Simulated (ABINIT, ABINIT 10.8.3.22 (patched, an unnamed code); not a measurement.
## AlP (P6_3mc): one start, several treatments of the self-energy

How much does the gap of AlP (P6_3mc) depend on the approximation to the self-energy?

Program: ABINIT 10.8.3.22 (patched build). Level of theory: LDA and many-body steps on it, plane waves. Results are calculated unless marked as measured.

### Step 1. The structure

The structure is hexagonal, space group P6_3mc (No. 186). The conventional cell has a = 3.863 Å, b = 3.863 Å, c = 6.341 Å, α = 90.00°, β = 90.00°, γ = 120.00°. Nearest to Al lie 4 P at 2.37 to 2.38 Å. P has 4 Al at 2.37 to 2.38 Å nearest. Farther neighbours are not listed.

The cell and positions are those that the Materials Project relaxed with its own functionals (PBE, PBE+U or r2SCAN), kept fixed. This is not the form that AlP usually takes at ambient conditions.

### Step 2. Empty states on the mesh, 3×3×2 mesh, 212 bands

This step: ABINIT 10.8.3.22 (patched build); DFT, LDA, plane waves, norm-conserving pseudopotentials.

The sums over transitions need many empty states on a uniform mesh; this step solves for them.

run.abi reads:

```
acell 3*1.0 Angstrom
rprim 
  3.863482788917 0.000000000021 0.000000000000
  -1.931741394477 3.345874242275 0.000000000000
  0.000000000000 0.000000000000 6.341443150000
ntypat 2
znucl 13 15
natom 4
typat 1 1 2 2
xred 
  0.333333333333 0.666666666667 0.000069000000
  0.666666666667 0.333333333333 0.500069000000
  0.333333333333 0.666666666667 0.374931000000
  0.666666666667 0.333333333333 0.874931000000
pp_dirpath "pseudos"
pseudos "Al.upf, P.upf"
ecut 18
ngkpt 3 3 2
nshiftk 1
shiftk 0 0 0
kptopt 1
chksymbreak 0
iscf -2
irdden 1
istwfk *1
nband 212
nbdbuf 18
tolwfr 1e-09
nstep 60
prtvol 0
indata_prefix "in"
outdata_prefix "out"
tmpdata_prefix "tmp"
```

Run with:

```sh
$ abinit run.abi > log
```

Numbers of over 12 decimals in the logs are rounded to 6 here.

Output:

```text
.Version 10.8.3.22 of ABINIT. v10.8.2 released Aug 2026.

 Symmetries : space group P6_3 m c (#186); Bravais hP (primitive hexag.)
[... echo of the input left out ...]
== DATASET  1 ==================================================================
-   mpi_nproc: 1, omp_nthreads: -1 (-1 if OMP is not activated)

--- !DatasetInfo
iteration_state: {dtset: 1, }
dimensions: {natom: 4, nkpt: 6, mband: 212, nsppol: 1, nspinor: 1, nspden: 1, mpw: 2040, }
cutoff_energies: {ecut:  18.0, pawecutdg:  -1.0, }
[...]
3.50255    3.50255    3.51463    3.52557    3.52859    3.52859    3.53266    3.55053
   3.55053    3.57129    3.57129    3.57876    3.57876    3.58737    3.61356    3.61357
   3.61509    3.65770    3.65801    3.66274
 prteigrs : prtvol=0 or 1, do not print more k-points.

== END DATASET(S) ==============================================================
================================================================================

 -outvars: echo values of variables after computation  --------
            nband         212
             nkpt           6
          spgroup         186
 [... the other variables as echoed above ...]

 Calculation completed.
```

It took 90 s on 1 MPI rank of Arm Neoverse V1, shared host; peak memory 0.1 GiB.

This step gave:

* gap: 2.102 eV
* k of the valence top: 0, 0, 0
* k of the conduction bottom: 0.3333, 0.3333, 0
* least direct gap: 2.257 eV
* k points computed: 6
* lowest point of the top converged band, above the valence top: 89.5883 eV

On this mesh the gap is 2.102 eV.

The density comes from a self-consistent run that is not shown.

### Step 3. Screening, 3×3×2 mesh, 83 bands, screening to 114.3 eV

The RPA dielectric matrix is built and inverted for each q.

This step: RPA screening on LDA, plane waves, norm-conserving pseudopotentials.

Changes to run.abi since step 2:

```diff
@@ -22,10 +22,11 @@
 chksymbreak 0
-iscf -2
-irdden 1
 istwfk *1
-nband 212
-nbdbuf 18
-tolwfr 1e-09
-nstep 60
-prtvol 0
+occopt 1
+irdwfk 1
+optdriver 3
+nband 83
+ecuteps 4.2
+inclvkb 2
+awtr 1
+symchi 1
 indata_prefix "in"
```

Run with:

```sh
$ abinit run.abi > log
```

Output:

```text
.Version 10.8.3.22 of ABINIT. v10.8.2 released Aug 2026.

 Symmetries : space group P6_3 m c (#186); Bravais hP (primitive hexag.)
[... echo of the input left out ...]
== DATASET  1 ==================================================================
-   mpi_nproc: 1, omp_nthreads: -1 (-1 if OMP is not activated)

--- !DatasetInfo
iteration_state: {dtset: 1, }
dimensions: {natom: 4, nkpt: 6, mband: 83, nsppol: 1, nspinor: 1, nspden: 1, mpw: 2040, }
cutoff_energies: {ecut:  18.0, pawecutdg:  -1.0, }
electrons: {nelect:   1.60000000E+01, charge:   0.00000000E+00, occopt:   1.00000000E+00, tsmear:   1.00000000E-02, }

 SCREENING: Calculation of the susceptibility and dielectric matrices

 Based on a program developped by R.W. Godby, V. Olevano, G. Onida, and L. Reining.
 Incorporated in ABINIT by V. Olevano, G.-M. Rignanese, and M. Torrent.
.Using double precision arithmetic ; gwpc =  8

[... cell and pseudopotentials left out ...]
--------------------------------------------------------------------------------

 ==== K-mesh for the wavefunctions ====
 Number of points in the irreducible wedge :     6
[... list of points left out ...]
 Together with 12 symmetry operations and time-reversal symmetry
 yields    18 points in the full Brillouin Zone.

 ==== Q-mesh for the screening function ====
 Number of points in the irreducible wedge :     6
[... list of points left out ...]
 Together with 12 symmetry operations and time-reversal symmetry
 yields    18 points in the full Brillouin Zone.

 setmesh: FFT mesh size selected  =    18x   18x   36
          total number of points  =        11664

 vcoul_init : cutoff-mode = AUXILIARY_FUNCTION
 q-points for optical limit:   1
     1)      0.000010    0.000020    0.000030

- screening: taking advantage of time-reversal symmetry
- Maximum band index for partially occupied states nbvw = 8
- Remaining bands to be divided among processors   nbcw = 75
- Number of bands treated by each node ~75

 Number of electrons calculated from density =   16.0000; Expected =   16.0000
 average of density, n =  0.028923
 r_s =    2.0209
 omega_plasma =   16.4051 [eV]

 calculating chi0 at frequencies [eV] :
  1    0.000000E+00    0.000000E+00
  2    0.000000E+00    1.640510E+01

--------------------------------------------------------------------------------
  q-point number  1        q = ( 0.000000, 0.000000, 0.000000) [r.l.u.]
--------------------------------------------------------------------------------
[... chi0 elements left out ...]
 For q-point:  0.000010 0.000020 0.000030
  dielectric constant =  11.8394
  dielectric constant without local fields =  13.5567

  Average fulfillment of the sum rule on Im[epsilon] for q-point    1 :     76.22  [%]
[... wings left out ...]
  q-point number  2        q = ( 0.333333, 0.000000, 0.000000) [r.l.u.]
--------------------------------------------------------------------------------
[... chi0 elements left out ...]
  Average fulfillment of the sum rule on Im[epsilon] for q-point    2 :     80.37  [%]

 [... 4 further q-points ...]
```

It took 15 s on 1 MPI rank; peak memory 0.16 GiB.

Numbers from this step:

```yaml
eps_infinity_with_local_fields_on_this_mesh_along_the_program_s_q_direction: 11.84
the_same_without_local_fields: 13.56
plasma_frequency: 16.41 eV
plane_waves_in_the_screening_matrix: 245
```

Local fields lower ε∞ by 13 %. On a Γ-centred mesh this coarse the value itself is usually too large, while a short band sum pulls it down.

### Step 4. G0W0, Godby-Needs plasmon pole

The self-energy is evaluated for the states that the input lists, and the levels follow from it, in one-shot runs by the linearised quasiparticle equation.

This step: G0W0 on LDA, plane waves, norm-conserving pseudopotentials.

Changes to run.abi since step 3:

```diff
@@ -25,8 +25,17 @@
 irdwfk 1
-optdriver 3
+optdriver 4
 nband 83
+gwcalctyp 0
+ecutsigx 18
+symsigma 1
+nkptgw 2
+kptgw 
+  0.0000000000 0.0000000000 0.0000000000
+  0.3333333333 0.3333333333 0.0000000000
+bdgw 
+  7 10
+  6 11
 ecuteps 4.2
-inclvkb 2
-awtr 1
-symchi 1
+irdscr 1
+ppmodel 1
 indata_prefix "in"
```

Run with:

```sh
$ abinit run.abi > log
```

Output:

```text
.Version 10.8.3.22 of ABINIT. v10.8.2 released Aug 2026.

 Symmetries : space group P6_3 m c (#186); Bravais hP (primitive hexag.)
[... echo of the input left out ...]
== DATASET  1 ==================================================================
-   mpi_nproc: 1, omp_nthreads: -1 (-1 if OMP is not activated)

--- !DatasetInfo
iteration_state: {dtset: 1, }
dimensions: {natom: 4, nkpt: 6, mband: 83, nsppol: 1, nspinor: 1, nspden: 1, mpw: 2040, }
cutoff_energies: {ecut:  18.0, pawecutdg:  -1.0, }
electrons: {nelect:   1.60000000E+01, charge:   0.00000000E+00, occopt:   1.00000000E+00, tsmear:   1.00000000E-02, }

 SIGMA: Calculation of the GW corrections

 Based on a program developped by R.W. Godby, V. Olevano, G. Onida, and L. Reining.
 Incorporated in ABINIT by V. Olevano, G.-M. Rignanese, and M. Torrent.
.Using double precision arithmetic ; gwpc =  8

[... cell and pseudopotentials left out ...]
--------------------------------------------------------------------------------

 ==== K-mesh for the wavefunctions ====
 Number of points in the irreducible wedge :     6
[... list of points left out ...]
 Together with 12 symmetry operations and time-reversal symmetry
 yields    18 points in the full Brillouin Zone.

 ==== Q-mesh for screening function ====
 Number of points in the irreducible wedge :     6
[... list of points left out ...]
 Together with 12 symmetry operations and time-reversal symmetry
 yields    18 points in the full Brillouin Zone.

 vcoul_init : cutoff-mode = AUXILIARY_FUNCTION
 q-points for optical limit:   1
     1)      0.000010    0.000020    0.000030
 setmesh: FFT mesh size selected  =    27x   27x   48
          total number of points  =        34992

 Number of electrons calculated from density =   16.0000; Expected =   16.0000
 average of density, n =  0.028923
 r_s =    2.0209
 omega_plasma =   16.4051 [eV]

 === KS Band Gaps ===
  >>>> For spin  1
   Minimum direct gap =   2.2566 [eV], located at k-point      :   0.0000  0.0000  0.0000
   Fundamental gap    =   2.1020 [eV], Top of valence bands at :   0.0000  0.0000  0.0000
                                       Bottom of conduction at :   0.3333  0.3333  0.0000
 SIGMA fundamental parameters:
 PLASMON POLE MODEL  1
 number of plane-waves for SigmaX                 1985
 number of plane-waves for SigmaC and W            245
 number of plane-waves for wavefunctions          1985
 number of bands                                    83
 number of independent spin polarizations            1
 number of spinorial components                      1
 number of k-points in IBZ                           6
 number of q-points in IBZ                           6
 number of symmetry operations                      12
 number of k-points in BZ                           18
 number of q-points in BZ                           18
 number of frequencies for dSigma/dE                 9
 frequency step for dSigma/dE [eV]                0.25
 number of omega for Sigma on real axis              0
 max omega for Sigma on real axis  [eV]           0.00
 zcut for avoiding poles [eV]                     0.10

 EPSILON^-1 parameters (SCR file):
 dimension of the eps^-1 matrix on file            245
 dimension of the eps^-1 matrix used               245
 number of plane-waves for wavefunctions          1985
 number of bands                                    83
 number of q-points in IBZ                           6
 number of frequencies                               2
 number of real frequencies                          1
 number of imag frequencies                          1

 matrix elements of self-energy operator (all in [eV])

 Perturbative Calculation

--- !SelfEnergy_ee
iteration_state: {dtset: 1, }
kpoint     : [   0.000,    0.000,    0.000, ]
spin       : 1
KS_gap     :    2.257
QP_gap     :    3.175
Delta_QP_KS:    0.919
data: !SigmaeeData |
     Band     E0 <VxcDFT>   SigX SigC(E0)      Z dSigC/dE  Sig(E)    E-E0       E
        7   4.125 -11.863 -14.118   1.771   0.768  -0.302 -12.235  -0.372   3.753
        8   4.125 -11.863 -14.118   1.771   0.768  -0.302 -12.235  -0.372   3.753
        9   6.382  -9.607  -5.102  -3.809   0.785  -0.273  -9.060   0.547   6.929
       10   7.173 -10.176  -5.506  -3.994   0.781  -0.280  -9.647   0.528   7.701

--- !SelfEnergy_ee
iteration_state: {dtset: 1, }
kpoint     : [   0.333,    0.333,    0.000, ]
spin       : 1
KS_gap     :    4.560
QP_gap     :    5.433
Delta_QP_KS:    0.873
data: !SigmaeeData |
     Band     E0 <VxcDFT>   SigX SigC(E0)      Z dSigC/dE  Sig(E)    E-E0       E
        6   1.501 -10.566 -13.352   2.259   0.757  -0.320 -10.965  -0.400   1.101
        7   1.501 -10.566 -13.352   2.259   0.757  -0.320 -10.965  -0.400   1.101
        8   1.667 -10.640 -13.428   2.203   0.758  -0.319 -11.083  -0.444   1.224
        9   6.227  -8.291  -4.201  -3.552   0.798  -0.254  -7.861   0.429   6.657
       10  10.133 -10.702  -5.455  -4.453   0.765  -0.307 -10.095   0.607  10.740
       11  10.133 -10.702  -5.455  -4.453   0.765  -0.307 -10.095   0.607  10.740

== END DATASET(S) ==============================================================
================================================================================

 -outvars: echo values of variables after computation  --------
           etotal      0.0000000000E+00
            nband          83
             nkpt           6
          spgroup         186
 [... the other variables as echoed above ...]

 Calculation completed.
```

Wall time 19 s (1 MPI rank); peak memory 0.18 GiB.

Numbers from this step:

* G0W0 gap on the points computed: 2.904 eV
* starting gap on the mesh: 2.102 eV
* k of the valence top: 0, 0, 0
* k of the conduction bottom: 0.3333, 0.3333, 0
* Z at the valence top: 0.768
* Z at the conduction bottom: 0.798
* least direct G0W0 gap on the computed points: 3.176 eV

The gap on the mesh goes from 2.10 eV to 2.90 eV, a correction of +0.80 eV.

### Step 5. G0W0, Engel-Farid plasmon pole

Changes to run.abi since step 4:

```diff
@@ -39,3 +39,3 @@
 irdscr 1
-ppmodel 1
+ppmodel 4
 indata_prefix "in"
```

Run with:

```sh
$ abinit run.abi > log
```

Output:

```text
.Version 10.8.3.22 of ABINIT. v10.8.2 released Aug 2026.

 Symmetries : space group P6_3 m c (#186); Bravais hP (primitive hexag.)
[... echo of the input left out ...]
== DATASET  1 ==================================================================
-   mpi_nproc: 1, omp_nthreads: -1 (-1 if OMP is not activated)

--- !DatasetInfo
iteration_state: {dtset: 1, }
dimensions: {natom: 4, nkpt: 6, mband: 83, nsppol: 1, nspinor: 1, nspden: 1, mpw: 2040, }
cutoff_energies: {ecut:  18.0, pawecutdg:  -1.0, }
electrons: {nelect:   1.60000000E+01, charge:   0.00000000E+00, occopt:   1.00000000E+00, tsmear:   1.00000000E-02, }

 SIGMA: Calculation of the GW corrections

 Based on a program developped by R.W. Godby, V. Olevano, G. Onida, and L. Reining.
 Incorporated in ABINIT by V. Olevano, G.-M. Rignanese, and M. Torrent.
.Using double precision arithmetic ; gwpc =  8

[... cell and pseudopotentials left out ...]
--------------------------------------------------------------------------------

 ==== K-mesh for the wavefunctions ====
 Number of points in the irreducible wedge :     6
[... list of points left out ...]
 Together with 12 symmetry operations and time-reversal symmetry
 yields    18 points in the full Brillouin Zone.

 ==== Q-mesh for screening function ====
 Number of points in the irreducible wedge :     6
[... list of points left out ...]
 Together with 12 symmetry operations and time-reversal symmetry
 yields    18 points in the full Brillouin Zone.

 vcoul_init : cutoff-mode = AUXILIARY_FUNCTION
 q-points for optical limit:   1
     1)      0.000010    0.000020    0.000030
 setmesh: FFT mesh size selected  =    27x   27x   48
          total number of points  =        34992

 Number of electrons calculated from density =   16.0000; Expected =   16.0000
[...]
number of omega for Sigma on real axis              0
 max omega for Sigma on real axis  [eV]           0.00
 zcut for avoiding poles [eV]                     0.10

 EPSILON^-1 parameters (SCR file):
 dimension of the eps^-1 matrix on file            245
 dimension of the eps^-1 matrix used               245
 number of plane-waves for wavefunctions          1985
 number of bands                                    83
 number of q-points in IBZ                           6
 number of frequencies                               2
 number of real frequencies                          1
 number of imag frequencies                          1

 matrix elements of self-energy operator (all in [eV])

 Perturbative Calculation

--- !SelfEnergy_ee
iteration_state: {dtset: 1, }
kpoint     : [   0.000,    0.000,    0.000, ]
spin       : 1
KS_gap     :    2.257
QP_gap     :    3.212
Delta_QP_KS:    0.955
data: !SigmaeeData |
     Band     E0 <VxcDFT>   SigX SigC(E0)      Z dSigC/dE  Sig(E)    E-E0       E
        7   4.125 -11.863 -14.118   1.553   0.776  -0.289 -12.407  -0.544   3.581
        8   4.125 -11.863 -14.118   1.553   0.776  -0.289 -12.407  -0.544   3.581
        9   6.382  -9.607  -5.102  -3.986   0.791  -0.264  -9.196   0.411   6.793
[...]
--- !SelfEnergy_ee
iteration_state: {dtset: 1, }
kpoint     : [   0.333,    0.333,    0.000, ]
spin       : 1
KS_gap     :    4.560
QP_gap     :    5.517
Delta_QP_KS:    0.958
data: !SigmaeeData |
     Band     E0 <VxcDFT>   SigX SigC(E0)      Z dSigC/dE  Sig(E)    E-E0       E
[...]
10  10.133 -10.702  -5.455  -4.567   0.772  -0.295 -10.177   0.525  10.658
       11  10.133 -10.702  -5.455  -4.567   0.772  -0.295 -10.177   0.525  10.658

== END DATASET(S) ==============================================================
================================================================================

 -outvars: echo values of variables after computation  --------
           etotal      0.0000000000E+00
            nband          83
             nkpt           6
          spgroup         186
 [... the other variables as echoed above ...]

 Calculation completed.
```

It took 6.7 s on 1 MPI rank; peak memory 0.18 GiB.

This step gave:

```yaml
g0w0_gap_on_the_points_computed: 2.963 eV
starting_gap_on_the_mesh: 2.102 eV
k_of_the_valence_top: 0, 0, 0
k_of_the_conduction_bottom: 0.3333, 0.3333, 0
z_at_the_valence_top: 0.776
z_at_the_conduction_bottom: 0.803
least_direct_g0w0_gap_on_the_computed_points: 3.212 eV
```

Against G0W0 in ABINIT (3×3×2 mesh, 83 bands, screening to 114.3 eV, Godby-Needs plasmon pole), the gap moves by +0.059 eV.

### Step 6. G0W0, Hybertsen-Louie plasmon pole

Changes to run.abi since step 5:

```diff
@@ -39,3 +39,3 @@
 irdscr 1
-ppmodel 4
+ppmodel 2
 indata_prefix "in"
```

Run with:

```sh
$ abinit run.abi > log
```

Output:

```text
.Version 10.8.3.22 of ABINIT. v10.8.2 released Aug 2026.

 Symmetries : space group P6_3 m c (#186); Bravais hP (primitive hexag.)
[... echo of the input left out ...]
== DATASET  1 ==================================================================
-   mpi_nproc: 1, omp_nthreads: -1 (-1 if OMP is not activated)

--- !DatasetInfo
iteration_state: {dtset: 1, }
dimensions: {natom: 4, nkpt: 6, mband: 83, nsppol: 1, nspinor: 1, nspden: 1, mpw: 2040, }
cutoff_energies: {ecut:  18.0, pawecutdg:  -1.0, }
[...]
Band     E0 <VxcDFT>   SigX SigC(E0)      Z dSigC/dE  Sig(E)    E-E0       E
[...]
10  10.133 -10.702  -5.455  -4.556   0.784  -0.275 -10.160   0.542  10.675
       11  10.133 -10.702  -5.455  -4.556   0.784  -0.275 -10.160   0.542  10.675

== END DATASET(S) ==============================================================
================================================================================

 -outvars: echo values of variables after computation  --------
           etotal      0.0000000000E+00
            nband          83
             nkpt           6
          spgroup         186
 [... the other variables as echoed above ...]

 Calculation completed.
```

Elapsed: 18 s, on 1 MPI rank; peak memory 0.18 GiB.

Numbers from this step:

```
G0W0 gap on the points computed              : 2.943 eV
starting gap on the mesh                     : 2.102 eV
k of the valence top                         : 0, 0, 0
k of the conduction bottom                   : 0.3333, 0.3333, 0
least direct G0W0 gap on the computed points : 3.189 eV
```

Against G0W0 in ABINIT (3×3×2 mesh, 83 bands, screening to 114.3 eV, Godby-Needs plasmon pole), the gap moves by +0.039 eV.

(Part 1 of 2 ends here.)

[Paths, hosts, dates, memory and timing lines, banners, echoed tables and standing remarks are left out of the program output.]

[Logs are printed without paths, hosts, clocks, repeated set-up lines and the standing remarks that a program may print on its own settings, such as how far it seeks lower states.]

[Runs of the session that timed out or met a known fault of the program may be left out.]

[Hosts, paths, dates, database ids (printed as entryN), source tags and the programs' standing remarks are cut or masked in the printed files.]

[G0W0 gaps are taken among the corrected bands and points alone; a level outside them can change the order at an edge.]

[Where the unnamed code stands beside ABINIT at settings called matched, ABINIT's density can come from a denser mesh and the files from another edition; pairs whose starting gaps differed by over 0.03 eV were left out, so agreement reads better than it is.]
